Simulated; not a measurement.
# Formation energy and levels of the complex V_F-Lu_Mg in MgF2 (P4_2/mnm), part 2 of 2

Wanted: the transition levels of a complex in MgF2 (P4_2/mnm), from a cell of 72 host atoms with 1 site emptied and Lu put on another atom's site.

Place-levels on PBEsol runs: charge-transition levels and formation energies with image-charge correction and potential alignment at the atomic sites; PAW set soft_1.

So far: The structure; Charge states; place-levels, PBEsol.

### 3. place-levels, PBEsol (continued)

Levels between the charges placed, in eV above the valence top:

```tsv
	gap (eV)	(+3/+2)	(+2/+1)	(+1/0)	(0/−1)
PBEsol	6.89	0.00	3.91	5.19	6.95
```

Corrections by state:

```tsv
charge	moment (μB)	image terms and alignment (eV)	band filling (eV)	ε used	over the lowest of its charge, as the program ranks them, band filling apart (eV)
+3	1.0	3.537	-1.219	principal values (4.84, 5.73, 5.73)	0.000
+2	0.0	2.023	-	principal values (4.84, 5.73, 5.73)	0.000
+1	1.0	0.657	-	principal values (4.84, 5.73, 5.73)	0.000
0	0.0	0.000	-	-	0.000
−1	1.0	0.049	-0.874	principal values (4.84, 5.73, 5.73)	0.000
+2	2.0	1.672	-	principal values (4.84, 5.73, 5.73)	4.716
0	2.0	0.000	-	-	1.549
```

The charged structures listed were also run neutral, and place-levels reads from each pair, by the potential or the spins, how wide the charge is by which they differ; that can be the carrier of either run.

```tsv
charge	rms radius (Å)	spread where it is widest against the cell (Å)	wide from (Å)	reading
+3	4.4	2.52	1.59	wide
+2	3.3	2.01	1.61	wide
+1	2.6	1.52	1.61	narrow
−1	3.0	2.06	1.59	wide
```

The neutral runs of these pairs need not share the spin of the lowest neutral state, and very wide values only mean spread over the cell.

From the program's caveats on the states, each cut to its opening words:

- charge +3 (1 μB): it parts from the run at its places by a charge that spreads by about 2.5 Å along one vector (1.6 Å or more is wide), by its potential at epsilon [2.03, 2.03, [...]
- charge +3 (1 μB): a band-filling correction moves a carrier to the host's band edge, which changes its energy by -1.219 eV
- charge +3 (1 μB): its alignment with the host at atomic sites is doubtful: the mean over the far sites moves by +0.1498 eV from their farther parts to their nearer, more than [...]
- charge +3 (1 μB): its displacements don't fall off away from the defect: farther atoms stand 0.063 Å off the host's places
- charge +2: it parts from the run at its places by a charge that spreads by about 2 Å along one vector (1.6 Å or more is wide), by its potential at epsilon [2.03, 2.03, [...]
- charge +2: its alignment with the host at atomic sites is doubtful: the mean over the far sites moves by +0.0651 eV from their farther parts to their nearer, more than [...]
- charge +2: its displacements don't fall off away from the defect: farther atoms stand 0.061 Å off the host's places
- charge +1 (1 μB), +2 (2 μB): its displacements don't fall off away from the defect: farther atoms stand 0.018 Å off the host's places
- charge +1 (1 μB): flagged: stability check not made
- charge 0: its alignment with the host at atomic sites is doubtful: the mean over the far sites moves by +0.0563 eV from their farther parts to their nearer, more than [...]
- charge 0, −1 (1 μB): its displacements don't fall off away from the defect: farther atoms stand 0.021 Å off the host's places
- charge −1 (1 μB): it parts from the run at its places by a charge that spreads by about 2.1 Å along one vector (1.6 Å or more is wide), by its potential at epsilon [2.03, 2.03, [...]
- charge −1 (1 μB): a band-filling correction moves a carrier to the host's band edge, which changes its energy by -0.874 eV
- charge −1 (1 μB): its alignment with the host at atomic sites is doubtful: the mean over the far sites moves by +0.0612 eV from their farther parts to their nearer, more than [...]

Chemical potentials of the elements' reference phases, run alike. Formation energy by charge state (elemental references; gap 6.89 eV):

```tsv
charge	at valence top (eV)	at conduction bottom (eV)	correction included (eV)
+3	-2.08	18.59	2.32
+2	-2.08	11.70	2.02
+1	1.83	8.72	0.66
0	7.02	7.02	0.00
−1	13.97	7.08	-0.82
```

Fermi level (eV), lowest formation energy (eV) and a bar from the least value:
```
     0.00      -2.08 
     0.63      -0.82 ####
     1.25       0.43 ########
     1.88       1.68 ############
     2.50       2.93 #################
     3.13       4.18 #####################
     3.76       5.44 #########################
     4.38       6.22 ###########################
     5.01       6.84 #############################
     5.64       7.02 ##############################
     6.26       7.02 ##############################
     6.89       7.02 ##############################
```

### 4. Effect of the sampling

The relaxations' own energies give the levels at their sampling, for comparison.

Input file levels.relax_mesh.yaml:

```yaml
host:
  run: host.relax.run
  levels_from: { run: edges.relax.run }
states: [qm1_M1.relax.run, q0.relax.run, q0_M2.relax.run, qp1_M1.relax.run, qp2.relax.run, qp2_M2.relax.run, qp3_M1.relax.run]
chemical_potentials:
  F:
    energy: -797.650638
    dataset: "<sha256 of the dataset>"
  Mg:
    energy: -1912.054729
    dataset: "<sha256 of the dataset>"
  Lu:
    energy: -14612.10159
    dataset: "<sha256 of the dataset>"
```

Run with:

```
dft place-levels levels.relax_mesh.yaml -- --threads 4 --pin off --max-ram 15073MiB
```

The log of the run:

```text
[...]
(+2/+1) 3.906 eV above the valence edge, 2.981 eV under the conduction edge
(+1/0) 5.184 eV above the valence edge, 1.703 eV under the conduction edge
[...]
formation energy of charge +3: -2.075 eV with the Fermi level at the valence edge
formation energy of charge +2: -2.075 eV with the Fermi level at the valence edge
formation energy of charge +1: +1.831 eV with the Fermi level at the valence edge
formation energy of charge 0: +7.016 eV with the Fermi level at the valence edge
formation energy of charge -1: +13.998 eV with the Fermi level at the valence edge
  edges by pbesol of host.levels_from (edges.relax.run), its mesh sampled to repeats of 27.57 Å (the valence edge +0.099 eV and the conduction edge -0.585 eV from those of the host's own run), gap 6.887 eV; the host is sampled to repeats of 13.06 Å
[... the lines on each state left out ...]
```

The job ended after 0.22 s (4 threads of Arm Neoverse V2, shared host).

Levels between neighbouring charges, in eV above the valence top:

```tsv
	gap (eV)	(+3/+2)	(+2/+1)	(+1/0)	(0/−1)
one point at (¼, ¼, ¼)	6.89	0.00	3.91	5.18	6.98
a 2×2×2 shifted mesh	6.89	0.00	3.91	5.19	6.95
```

Going from one point at (¼, ¼, ¼) to a 2×2×2 shifted mesh moves the levels that carry no band-filling term by up to 0.00 eV and formation energies against the elements by up to 0.03 eV; band-filling terms, which differ between samplings, are in these energies.

### 5. Summary of results

```yaml
gap_of_the_host: 6.89 eV (PBEsol)
level_plus_3_plus_2: 0.00 eV above the valence top (-1.22 eV above the valence top without the band-filling term)
level_plus_2_plus_1: 3.91 eV above the valence top
level_plus_1_over_0: 5.19 eV above the valence top
level_0_minus_1: 6.95 eV above the valence top, past the conduction bottom (7.82 eV above the valence top without the band-filling term)
lowest_of_the_charges_placed_just_above_the_valence_top_0p02_ev: +2
lowest_of_the_charges_placed_just_below_the_conduction_bottom_0p02_ev: 0
lowest_formation_energy_at_mid_gap_of_the_charges_run_elemental_references: 4.81 eV
```

In words: Of the charges placed (−1, 0, +1, +2 and +3), the lowest changes at 3.91 eV (+2/+1) and 5.19 eV (+1/0) above the valence top, in a gap of 6.89 eV. States placed: +3 at 1 μB; +2 at 0 μB and 2 μB; +1 at 1 μB; 0 at 0 μB and 2 μB; −1 at 1 μB. Other spin states or structures, where not listed, weren't placed. The program finds carriers beyond a band edge of the host and adds a band-filling term at charge −1 (-0.87 eV) and +3 (-1.22 eV); steps to such a charge show no bound level, and a defect level inside a band would be read the same way. Corrections reach 3.5 eV, so the cell is small for these charges and their levels are rough. Lu is taken at its element; compounds, which aren't counted here, bound the chemical potentials and would shift these formation energies. Going from one point at (¼, ¼, ¼) to a 2×2×2 shifted mesh moves the levels that carry no band-filling term by up to 0.00 eV and formation energies against the elements by up to 0.03 eV; band-filling terms, which differ between samplings, are in these energies. The program doubts the alignment of potentials for at least one state, a sign that the cell is small. What this leaves open: PBEsol makes the gap too small and tends to spread out bound carriers; where a gas molecule sets a chemical potential or the host's formation energy, its binding is uncorrected; spin–orbit coupling, which can matter with heavy atoms, is left out; force components of up to 0.11 eV/Å remain in a run at the final settings.

[Logs are printed without paths, hosts, clocks, repeated set-up lines and the standing remarks that a program may print on its own settings, such as how far it seeks lower states.]

[Hosts, paths, dates, database ids (printed as entryN), source tags and the programs' standing remarks are cut or masked in the printed files.]

[Where a table of states has a column of steps, it counts the stored structures, which are thinned; the runs took as many ionic steps or more.]

[A defect's name tells the site on which it was built; relaxed atoms can leave that site.]

[For some hosts the program warned that the k-mesh of the response run may be too coarse for force constants and the static dielectric constant; such warnings are not shown here.]
